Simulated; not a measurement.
# The substitutional impurity C_Al in AlN (P6_3mc) at charge −1

Wanted: the geometry of C_Al at charge −1 in AlN (P6_3mc), and the states that it brings. We take a cell of 72 host atoms with 1 Al taken out and 1 C put in.

Calculated with an electronic-structure code; plane-wave PAW DFT, r2SCAN; relaxation and single points of a defect supercell at fixed charge in a uniform background.

**1. The structure**

The cell holds 72 atoms: 35 Al, 36 N and 1 C. Its edges and angles: a = 9.320 Å, b = 9.320 Å, c = 9.956 Å, α = 90.0°, β = 90.0°, γ = 120.0°. It derives from AlN (space group P6_3mc). Nearest the centre at fractional (0.444, 0.556, 0.500): C34 at 0.00 Å, N11 at 1.89 Å, N43 at 1.89 Å, N35 at 1.89 Å, N40 at 1.90 Å, Al9 at 3.07 Å, Al13 at 3.07 Å, Al41 at 3.07 Å. The cell carries charge −1.

As a file:

```xyz
72
Lattice="9.3196 0.0000 0.0000 -4.6598 8.0710 0.0000 0.0000 0.0000 9.9565" Properties=species:S:1:pos:R:3 pbc="T T T"
Al    1.5533    0.8968    2.4852
Al    0.0000    1.7936    4.9743
N     1.5533    0.8968    4.3848
N     0.0000    1.7936    1.8957
Al    1.5533    0.8968    7.4634
Al    0.0000    1.7936    9.9525
N     1.5533    0.8968    9.3631
N     0.0000    1.7936    6.8739
Al    0.0000    3.5871    2.4852
Al   -1.5533    4.4839    4.9743
N     0.0000    3.5871    4.3848
N    -1.5533    4.4839    1.8957
Al    0.0000    3.5871    7.4634
Al   -1.5533    4.4839    9.9525
N     0.0000    3.5871    9.3631
N    -1.5533    4.4839    6.8739
Al   -1.5533    6.2774    2.4852
Al   -3.1065    7.1742    4.9743
N    -1.5533    6.2774    4.3848
N    -3.1065    7.1742    1.8957
Al   -1.5533    6.2774    7.4634
Al   -3.1065    7.1742    9.9525
N    -1.5533    6.2774    9.3631
N    -3.1065    7.1742    6.8739
Al    4.6598    0.8968    2.4852
Al    3.1065    1.7936    4.9743
N     4.6598    0.8968    4.3848
N     3.1065    1.7936    1.8957
Al    4.6598    0.8968    7.4634
Al    3.1065    1.7936    9.9525
N     4.6598    0.8968    9.3631
N     3.1065    1.7936    6.8739
Al    3.1065    3.5871    2.4852
C     1.5533    4.4839    4.9743
N     3.1065    3.5871    4.3848
N     1.5533    4.4839    1.8957
Al    3.1065    3.5871    7.4634
Al    1.5533    4.4839    9.9525
N     3.1065    3.5871    9.3631
N     1.5533    4.4839    6.8739
Al    1.5533    6.2774    2.4852
Al    0.0000    7.1742    4.9743
N     1.5533    6.2774    4.3848
N     0.0000    7.1742    1.8957
Al    1.5533    6.2774    7.4634
Al    0.0000    7.1742    9.9525
N     1.5533    6.2774    9.3631
N     0.0000    7.1742    6.8739
Al    7.7663    0.8968    2.4852
Al    6.2130    1.7936    4.9743
N     7.7663    0.8968    4.3848
N     6.2130    1.7936    1.8957
Al    7.7663    0.8968    7.4634
Al    6.2130    1.7936    9.9525
N     7.7663    0.8968    9.3631
N     6.2130    1.7936    6.8739
Al    6.2130    3.5871    2.4852
Al    4.6598    4.4839    4.9743
N     6.2130    3.5871    4.3848
N     4.6598    4.4839    1.8957
Al    6.2130    3.5871    7.4634
Al    4.6598    4.4839    9.9525
N     6.2130    3.5871    9.3631
N     4.6598    4.4839    6.8739
Al    4.6598    6.2774    2.4852
Al    3.1065    7.1742    4.9743
N     4.6598    6.2774    4.3848
N     3.1065    7.1742    1.8957
Al    4.6598    6.2774    7.4634
Al    3.1065    7.1742    9.9525
N     4.6598    6.2774    9.3631
N     3.1065    7.1742    6.8739
```

Screening for the image-charge correction: ε∞ = (4.49, 4.49, 4.72), ε0 = (8.15, 8.15, 9.65), computed on the host (DFPT, PBEsol, on the r2SCAN cell), and a cell off the functional's own equilibrium shifts the ionic part.

The cell's shortest repeat is 9.3 Å.

**2. Geometry, r2SCAN**

Each atom starts 0.05 Å or so off its site in a random direction: a symmetric start keeps its symmetry, and would miss off-centre moves and Jahn–Teller distortions. Forces are taken at one point at (¼, ¼, ¼). The cell holds 1 electron more than the neutral one, with a uniform background that keeps it neutral on the whole.

qm1.relax/input.yaml reads:

```yaml
crystal:
  lattice:
    - [9.31956554, 9.0e-08, 0.0]
    - [-4.65978284, 8.07098046, 0.0]
    - [0.0, 0.0, 9.95647772]
  atoms:
    - { symbol: Al, position: [0.22222222, 0.11111111, 0.24960167] }
    - { symbol: Al, position: [0.11111111, 0.22222222, 0.49960167] }
    - { symbol: "N", position: [0.22222222, 0.11111111, 0.44039833] }
    - { symbol: "N", position: [0.11111111, 0.22222222, 0.19039833] }
    - { symbol: Al, position: [0.22222222, 0.11111111, 0.74960167] }
    - { symbol: Al, position: [0.11111111, 0.22222222, 0.99960167] }
    - { symbol: "N", position: [0.22222222, 0.11111111, 0.94039833] }
    - { symbol: "N", position: [0.11111111, 0.22222222, 0.69039833] }
    - { symbol: Al, position: [0.22222222, 0.44444444, 0.24960167] }
    - { symbol: Al, position: [0.11111111, 0.55555556, 0.49960167] }
    - { symbol: "N", position: [0.22222222, 0.44444444, 0.44039833] }
    - { symbol: "N", position: [0.11111111, 0.55555556, 0.19039833] }
    - { symbol: Al, position: [0.22222222, 0.44444444, 0.74960167] }
    - { symbol: Al, position: [0.11111111, 0.55555556, 0.99960167] }
    - { symbol: "N", position: [0.22222222, 0.44444444, 0.94039833] }
    - { symbol: "N", position: [0.11111111, 0.55555556, 0.69039833] }
    - { symbol: Al, position: [0.22222222, 0.77777778, 0.24960167] }
    - { symbol: Al, position: [0.11111111, 0.88888889, 0.49960167] }
    - { symbol: "N", position: [0.22222222, 0.77777778, 0.44039833] }
    - { symbol: "N", position: [0.11111111, 0.88888889, 0.19039833] }
    - { symbol: Al, position: [0.22222222, 0.77777778, 0.74960167] }
    - { symbol: Al, position: [0.11111111, 0.88888889, 0.99960167] }
    - { symbol: "N", position: [0.22222222, 0.77777778, 0.94039833] }
    - { symbol: "N", position: [0.11111111, 0.88888889, 0.69039833] }
    - { symbol: Al, position: [0.55555556, 0.11111111, 0.24960167] }
    - { symbol: Al, position: [0.44444444, 0.22222222, 0.49960167] }
    - { symbol: "N", position: [0.55555556, 0.11111111, 0.44039833] }
    - { symbol: "N", position: [0.44444444, 0.22222222, 0.19039833] }
    - { symbol: Al, position: [0.55555556, 0.11111111, 0.74960167] }
    - { symbol: Al, position: [0.44444444, 0.22222222, 0.99960167] }
    - { symbol: "N", position: [0.55555556, 0.11111111, 0.94039833] }
    - { symbol: "N", position: [0.44444444, 0.22222222, 0.69039833] }
    - { symbol: Al, position: [0.55555556, 0.44444444, 0.24960167] }
    - { symbol: C, position: [0.44444444, 0.55555556, 0.49960167] }
    - { symbol: "N", position: [0.55555556, 0.44444444, 0.44039833] }
    - { symbol: "N", position: [0.44444444, 0.55555556, 0.19039833] }
    - { symbol: Al, position: [0.55555556, 0.44444444, 0.74960167] }
    - { symbol: Al, position: [0.44444444, 0.55555556, 0.99960167] }
    - { symbol: "N", position: [0.55555556, 0.44444444, 0.94039833] }
    - { symbol: "N", position: [0.44444444, 0.55555556, 0.69039833] }
    - { symbol: Al, position: [0.55555556, 0.77777778, 0.24960167] }
    - { symbol: Al, position: [0.44444444, 0.88888889, 0.49960167] }
    - { symbol: "N", position: [0.55555556, 0.77777778, 0.44039833] }
    - { symbol: "N", position: [0.44444444, 0.88888889, 0.19039833] }
    - { symbol: Al, position: [0.55555556, 0.77777778, 0.74960167] }
    - { symbol: Al, position: [0.44444444, 0.88888889, 0.99960167] }
    - { symbol: "N", position: [0.55555556, 0.77777778, 0.94039833] }
    - { symbol: "N", position: [0.44444444, 0.88888889, 0.69039833] }
    - { symbol: Al, position: [0.88888889, 0.11111111, 0.24960167] }
    - { symbol: Al, position: [0.77777778, 0.22222222, 0.49960167] }
    - { symbol: "N", position: [0.88888889, 0.11111111, 0.44039833] }
    - { symbol: "N", position: [0.77777778, 0.22222222, 0.19039833] }
    - { symbol: Al, position: [0.88888889, 0.11111111, 0.74960167] }
    - { symbol: Al, position: [0.77777778, 0.22222222, 0.99960167] }
    - { symbol: "N", position: [0.88888889, 0.11111111, 0.94039833] }
    - { symbol: "N", position: [0.77777778, 0.22222222, 0.69039833] }
    - { symbol: Al, position: [0.88888889, 0.44444444, 0.24960167] }
    - { symbol: Al, position: [0.77777778, 0.55555556, 0.49960167] }
    - { symbol: "N", position: [0.88888889, 0.44444444, 0.44039833] }
    - { symbol: "N", position: [0.77777778, 0.55555556, 0.19039833] }
    - { symbol: Al, position: [0.88888889, 0.44444444, 0.74960167] }
    - { symbol: Al, position: [0.77777778, 0.55555556, 0.99960167] }
    - { symbol: "N", position: [0.88888889, 0.44444444, 0.94039833] }
    - { symbol: "N", position: [0.77777778, 0.55555556, 0.69039833] }
    - { symbol: Al, position: [0.88888889, 0.77777778, 0.24960167] }
    - { symbol: Al, position: [0.77777778, 0.88888889, 0.49960167] }
    - { symbol: "N", position: [0.88888889, 0.77777778, 0.44039833] }
    - { symbol: "N", position: [0.77777778, 0.88888889, 0.19039833] }
    - { symbol: Al, position: [0.88888889, 0.77777778, 0.74960167] }
    - { symbol: Al, position: [0.77777778, 0.88888889, 0.99960167] }
    - { symbol: "N", position: [0.88888889, 0.77777778, 0.94039833] }
    - { symbol: "N", position: [0.77777778, 0.88888889, 0.69039833] }
  host:
    repeats: [3, 3, 2]
    atoms:
      - { symbol: Al, position: [0.66666667, 0.33333333, 0.49920333] }
      - { symbol: Al, position: [0.33333333, 0.66666667, 0.99920333] }
      - { symbol: "N", position: [0.66666667, 0.33333333, 0.88079667] }
      - { symbol: "N", position: [0.33333333, 0.66666667, 0.38079667] }
total_charge: -1
basis:
  ecutwfc: 500
  xc_grid: 2
hamiltonian:
  xc: r2scan
  pseudopotentials: { kind: paw, paw: { folder: soft_1 } }
kpoints:
  mp_grid: { grid: [1, 1, 1], shift: [0.25, 0.25, 0.25] }
scf:
  occupations: { method: fixed }
  max_iter: 60
output:
  forces: true
  charged_corrections:
    epsilon: [4.49, 4.49, 4.72]
    static_epsilon: [8.15, 8.15, 9.65]
    defect_position: [0.444444, 0.555556, 0.499602]
relax:
  f_tol: 0.02
  max_steps: 80
  random_displacement: { amplitude: 0.05, seed: 1907 }
checkpoint:
  write: "../qm1.relax.run"
  compress: false
  write_wavefunctions: true
  write_every: 100000
```

Run with:

```console
$ dft run input.yaml --threads 4 --pin off --max-ram 7536MiB --backend cpu --events-out ev --progress --plain --runs-dir out
```

Numbers of over 12 decimals in the logs are rounded to 6 here.

The log of the run:

```text
[... repeated set-up lines and file paths are left out, and long positions are rounded to six places ...]
Engine: dft, x86_64-unknown-linux-gnu
Pseudopotentials: kind: paw
Pseudopotential: Al, paw, valence charge 3, recommended cutoff 500 eV (meta_gga), soft_1/Al.paw
Pseudopotential: N, paw, valence charge 5, recommended cutoff 500 eV (meta_gga), soft_1/N.paw
Pseudopotential: C, paw, valence charge 4, recommended cutoff 500 eV (meta_gga), soft_1/C.paw
Functional definition: r2SCAN
  parameter k0 = 0.174
  parameter k1 = 0.065
  parameter a1 = 4.9479
  exchange = r2scan_x(k0 = k0, k1 = k1, a1 = a1)
  correlation = r2scan_c
Crystal: 72 atoms, lattice volume = 748.907 Å³
Basis set: ecut = 500 eV, 18913 PW (Γ), exchange–correlation on 144×144×150 points (8 copies of the dense FFT grid, shifted against one another)
Bands: 217, of which v1, the nominal top of the filled ones, is band 145 counted from 1 (144 counted from 0)
Symmetry: 1 space group operations
k-points: 1
Non-local potential: Al, projectors of the file, l = 0: 2, l = 1: 2, l = 2: 1
Non-local potential: N, projectors of the file, l = 0: 2, l = 1: 2, l = 2: 1
Non-local potential: C, projectors of the file, l = 0: 2, l = 1: 2, l = 2: 1
PAW form: soft (Blöchl's): semilocal exchange-correlation on the pseudo side does not see the compensation charge
PAW frozen core: Al, regenerated for the run's functional (the file was generated under x = pbe(κ = 0.804, μ = 0.219515), c = pbe(β = 0.066725))
PAW frozen core: N, regenerated for the run's functional (the file was generated under x = pbe(κ = 0.804, μ = 0.219515), c = pbe(β = 0.066725))
PAW frozen core: C, regenerated for the run's functional (the file was generated under x = pbe(κ = 0.804, μ = 0.219515), c = pbe(β = 0.066725))
PAW one-centre angular grid: Al, 302 points (default); XC on 160 Gauss nodes
PAW one-centre angular grid: N, 302 points (default); XC on 160 Gauss nodes
PAW one-centre angular grid: C, 302 points (default); XC on 219 of its mesh's 2255 points in the sphere
Initial density: superposition of atomic densities (chi_scale 0.1, normalization cell, long waves kept (reshape's long-wave potential 0.17 eV rms))
Initial wavefunctions: pseudopotential atomic-orbital guess
Functional: x = r2scan, c = r2scan; τ floored in thin density (d = 2e-4 eV/Å³)
SCF iter   1: F=—  HF=-33149.534315 eV  |F-HF|=—  |Δ(HF+E_count)|=         —  Δρ=1.31e-1  dr2=1.60e2  dr2_τ=1.90e1  ethr=3.10e-3  ⟨swp⟩=5.0  Hψ=688  notcnv=0  defer=67
preconditioner: auto → Resta (q_TF=auto, 2.329 Å⁻¹)  ε∞=3.3  [insulator: Δε(μ)=1.217 eV  Ē_g=15.106 eV  n_scr=156 (ndim 8)  ℏωp=23.1 eV  f_vac=0.000  ε∞_Penn≈3.3]
SCF iter   2: F=—  HF=-33111.415701 eV  |F-HF|=—  |Δ(HF+E_count)|=    3.81e1  Δρ=4.71e-2  dr2=1.10e1  dr2_τ=3.68e0  ethr=3.10e-3  ⟨swp⟩=4.0  Hψ=482  notcnv=0  defer=64
SCF iter   3: F=—  HF=-33114.984835 eV  |F-HF|=—  |Δ(HF+E_count)|=    3.57e0  Δρ=2.41e-2  dr2=2.88e0  dr2_τ=1.68e-1  ethr=3.10e-3  ⟨swp⟩=3.0  Hψ=338  notcnv=0  defer=68
SCF iter   4: F=—  HF=-33115.359939 eV  |F-HF|=—  |Δ(HF+E_count)|=   3.75e-1  Δρ=6.84e-3  dr2=3.62e-1  dr2_τ=6.30e-2  ethr=9.91e-4  ⟨swp⟩=2.0  Hψ=269  notcnv=0  defer=68
SCF iter   5: F=—  HF=-33115.284913 eV  |F-HF|=—  |Δ(HF+E_count)|=   7.50e-2  Δρ=1.44e-3  dr2=1.02e-2  dr2_τ=1.32e-3  ethr=1.25e-4  ⟨swp⟩=3.0  Hψ=340  notcnv=0  defer=70
SCF iter   6: F=—  HF=-33115.286035 eV  |F-HF|=—  |Δ(HF+E_count)|=   1.12e-3  Δρ=4.38e-4  dr2=1.62e-3  dr2_τ=1.40e-4  ethr=3.53e-6  ⟨swp⟩=2.0  Hψ=267  notcnv=0  defer=70
SCF iter   7: F=—  HF=-33115.285500 eV  |F-HF|=—  |Δ(HF+E_count)|=   5.36e-4  Δρ=1.74e-4  dr2=2.60e-4  dr2_τ=2.27e-5  ethr=5.58e-7  ⟨swp⟩=2.0  Hψ=265  notcnv=0  defer=70
SCF iter   8: F=—  HF=-33115.285483 eV  |F-HF|=—  |Δ(HF+E_count)|=   1.62e-5  Δρ=3.95e-5  dr2=1.05e-5  dr2_τ=1.36e-6  ethr=8.95e-8  ⟨swp⟩=2.0  Hψ=293  notcnv=0  defer=70
SCF iter   9: F=-33115.285482 eV  HF=-33115.285483 eV  |F-HF|=6.88e-7  |Δ(HF+E_count)|=   3.10e-7  Δρ=1.45e-5  dr2=1.33e-6  dr2_τ=2.44e-7  ethr=3.45e-9  ⟨swp⟩=3.0  Hψ=511  notcnv=0
SCF 1 converged in 9 iterations: F = -33115.285482 eV  dr2 = 1.33e-6
  greatest PAW one-centre occupation: 0.835 electrons in one spin orbital (limit 2), on the C atom at site 33 (counted from 0), in its partial waves of l = 0
relax step   1: F+E_penalty+E_count = -33115.28548243 eV  Δ(F+E_penalty+E_count) = +0.000e0 eV  max|allowed force component| = 1.914e0 eV/Å  Δτ_max = 0.0000 Å  (9 SCF iters, dr2 threshold 1.00e-5 eV, accepted)
[...]
relax step   2: F+E_penalty+E_count = -33116.92320750 eV  Δ(F+E_penalty+E_count) = -1.638e0 eV  max|allowed force component| = 1.239e0 eV/Å  Δτ_max = 0.0620 Å  (6 SCF iters, dr2 threshold 1.00e-4 eV, accepted)
relax step   3: F+E_penalty+E_count = -33117.58442012 eV  Δ(F+E_penalty+E_count) = -6.612e-1 eV  max|allowed force component| = 6.984e-1 eV/Å  Δτ_max = 0.2000 Å  (6 SCF iters, dr2 threshold 9.60e-5 eV, accepted)
relax step   4: F+E_penalty+E_count = -33117.68646543 eV  Δ(F+E_penalty+E_count) = -1.020e-1 eV  max|allowed force component| = 2.849e-1 eV/Å  Δτ_max = 0.0776 Å  (5 SCF iters, dr2 threshold 1.00e-4 eV, accepted)
[...]
relax step  14: F+E_penalty+E_count = -33118.07108394 eV  Δ(F+E_penalty+E_count) = -3.665e-2 eV  max|allowed force component| = 1.825e-1 eV/Å  Δτ_max = 0.0338 Å  (5 SCF iters, dr2 threshold 1.00e-4 eV, accepted)
relax step  15: F+E_penalty+E_count = -33118.05839534 eV  Δ(F+E_penalty+E_count) = +1.269e-2 eV  max|allowed force component| = 3.493e-1 eV/Å  Δτ_max = 0.2000 Å  (7 SCF iters, dr2 threshold 5.65e-6 eV, rejected (line search))
relax step  16: F+E_penalty+E_count = -33118.09590567 eV  Δ(F+E_penalty+E_count) = -2.482e-2 eV  max|allowed force component| = 1.477e-1 eV/Å  Δτ_max = 0.0663 Å  (8 SCF iters, accepted)
relax step  17: F+E_penalty+E_count = -33118.09280446 eV  Δ(F+E_penalty+E_count) = +3.101e-3 eV  max|allowed force component| = 2.028e-1 eV/Å  Δτ_max = 0.0807 Å  (7 SCF iters, dr2 threshold 3.70e-6 eV, rejected (line search))
relax step  18: F+E_penalty+E_count = -33118.10473349 eV  Δ(F+E_penalty+E_count) = -8.828e-3 eV  max|allowed force component| = 2.751e-2 eV/Å  Δτ_max = 0.0331 Å  (8 SCF iters, accepted)
[...]
relax step  19: F+E_penalty+E_count = -33118.10505805 eV  Δ(F+E_penalty+E_count) = -3.246e-4 eV  max|allowed force component| = 9.902e-3 eV/Å  Δτ_max = 0.0100 Å  (6 SCF iters, accepted)
NSCF: frozen V_eff on 1 k-points
the band table was solved once a step of the walk had ended and its energy, with any forces and stress, was formed, with the checks that follow a solve (1165 applications of the Hamiltonian). They found nothing against the state; [...]
iter 1 solved again at ethr=2.98e-11 eV; its pass at ethr=3.10e-3 eV (dr2=8.65e-8 eV) is discarded
SCF iter   1: F=—  HF=-33118.105058 eV  |F-HF|=—  |Δ(HF+E_count)|=         —  Δρ=3.71e-6  dr2=8.63e-8  dr2_τ=1.64e-8  ethr=2.98e-11  ⟨swp⟩=1.0  Hψ=604  notcnv=0
SCF iter   2: F=-33118.105058 eV  HF=-33118.105058 eV  |F-HF|=9.68e-9  |Δ(HF+E_count)|=   1.15e-9  Δρ=1.42e-6  dr2=1.04e-8  dr2_τ=2.55e-9  ethr=2.98e-11  ⟨swp⟩=4.0  Hψ=516  notcnv=0
SCF 20 converged in 2 iterations: F = -33118.105058 eV  dr2 = 1.04e-8
NSCF: frozen V_eff on 1 k-points
the band table was solved once a step of the walk had ended and its energy, with any forces and stress, was formed, with the checks that follow a solve (786 applications of the Hamiltonian). They found nothing against the state; [...]
SCF converged after 2 iterations
Free energy (F): -33118.105058 eV
Harris-Foulkes:  -33118.105058 eV  (|F-HF|=9.68e-9)
Internal energy: -33118.105058 eV  (E = F + TS)
E sigma→0 (E₀):  -33118.105058 eV
Fermi energy:    9.959450 eV
--- Per-component energies (eV) ---
  E_band       = 384.480868
  E_kinetic    = 5741.374444
  E_local      = -7738.211161  (includes V_loc(G=0)·N_el)
  E_nonlocal   = 1588.843096
  E_hartree    = 2867.404262
  E_xc         = -3481.819539
  E_vxc        = -4282.258159  (∫ρ·V_xc dr)
  E_paw        = -21405.243390  (= ΣΔE_a)
  E_vpaw       = -889.302914  (= ΣTr[D̂ρ^β])
  E_aug_tail   = 0.000379  (compensation charges beyond the density's cutoff)
  E_vtau       = 229.226221  (kinetic-family band-sum trace: ∫τ·v_τ [+ j·A + Jᵃ·Aᵃ] dr)
  E_ewald      = -10687.260258
  E_core_change = -3.192890  (= ΣΔE_core)
  E_smearing   = -0.000000  (= −TS)
  E_closure    = -0.000000  (closes the sum)
  E_deformation_potential = -17.072258  (in the stress; not in F)
  Σ components = -33118.105058   (vs F -33118.105058, Δ=0.00e0)
--- Forces (eV/Å), atoms counted from 1 ---
  atom   1  Al     0.00037812     0.00026135    -0.00003249
  atom   2  Al    -0.00016147     0.00150799     0.00171833
  [... 6 atoms left out ...]
  atom   9  Al     0.00297526     0.00049030     0.00149340
  [... 1 atom left out ...]
  atom  11  N     -0.00808792    -0.00988348     0.00103437
  [... 1 atom left out ...]
  atom  13  Al    -0.00360733    -0.00274573     0.00026875
  [... 20 atoms left out ...]
  atom  34  C      0.00196609     0.00642388    -0.00082670
  atom  35  N     -0.00789047    -0.00153648     0.00323985
  [... 1 atom left out ...]
  atom  37  Al     0.00624584    -0.00095339     0.00183658
  [... 2 atoms left out ...]
  atom  40  N      0.00105521    -0.00262021    -0.00526270
  atom  41  Al    -0.00063405    -0.00287377     0.00268832
  [... 1 atom left out ...]
  atom  43  N      0.00702100    -0.00173102    -0.00052801
  [... 1 atom left out ...]
  atom  45  Al     0.00159872     0.00379958     0.00011461
  [... 27 atoms left out ...]
  max |Σ_I F_I| component: 7.57e-3 eV/Å
--- Charged-cell corrections in eV (Makov–Payne, q = -1.000 e, ε = [8.150, 8.150, 9.650]) ---
  F (periodic)     = -33118.105058  (uncorrected; the corrections below are reported, never added to it)
  E_corr1          = +0.262777  (monopole, q²α_M/2ε̄L, of the cell on which ε is isotropic)
  F Makov-Payne    = -33117.842281  (F + E_corr1; no measured alignment; for a localised charge, not one spread in a band: unchecked)
  no potential alignment in this run, which stands beside a crystal: run the host's input off dft write-host-input, and read the two finished runs by dft place-levels (neither reads a slab, a wire or a sheet, whose cell leaves a vacuum)
--- Band table (eV) ---
  k-point 0: bands = ["-9.9555", "-8.8403", "-8.5797", "-8.5514", [... 209 left out ...] "17.7104", "17.7687", "17.8616", "18.0672"]
--- Relaxed structure (19 steps of the walk, 16 accepted, 0 SCFs on fresh bases) ---
  F+E_penalty+E_count = -33118.10505805 eV   max|allowed force component| = 9.902e-3 eV/Å
  atoms:
    - { symbol: Al, position: [0.222096, 0.110422, 0.247856] }
    - { symbol: Al, position: [0.116203, 0.226232, 0.497799] }
    [... 6 atoms left out ...]
    - { symbol: Al, position: [0.224734, 0.443812, 0.255743] }
    [... 1 atom left out ...]
    - { symbol: N, position: [0.219900, 0.443856, 0.442073] }
    [... 1 atom left out ...]
    - { symbol: Al, position: [0.223304, 0.451059, 0.743638] }
    [... 20 atoms left out ...]
    - { symbol: C, position: [0.476419, 0.590675, 0.526274] }
    - { symbol: N, position: [0.586697, 0.405079, 0.415298] }
    [... 1 atom left out ...]
    - { symbol: Al, position: [0.553271, 0.450843, 0.737360] }
    [... 2 atoms left out ...]
    - { symbol: N, position: [0.447225, 0.578087, 0.677363] }
    - { symbol: Al, position: [0.550056, 0.766700, 0.258007] }
    [... 1 atom left out ...]
    - { symbol: N, position: [0.539790, 0.757798, 0.461572] }
    [... 1 atom left out ...]
    - { symbol: Al, position: [0.557627, 0.790978, 0.753222] }
    [... 27 atoms left out ...]
```

The job ended after 2.5 min (4 threads of Intel Xeon Platinum 8375C at 2.90GHz (Ice Lake), shared host; peak memory 1.7 GiB).

(Part 1 of 2 ends here.)

[Logs are printed without paths, hosts, clocks, repeated set-up lines and the standing remarks that a program may print on its own settings, such as how far it seeks lower states.]

[Hosts, paths, dates, database ids (printed as entryN), source tags and the programs' standing remarks are cut or masked in the printed files.]

[A defect's name tells the site on which it was built; relaxed atoms can leave that site.]

[For some hosts the program warned that the k-mesh of the response run may be too coarse for force constants and the static dielectric constant; such warnings are not shown here.]
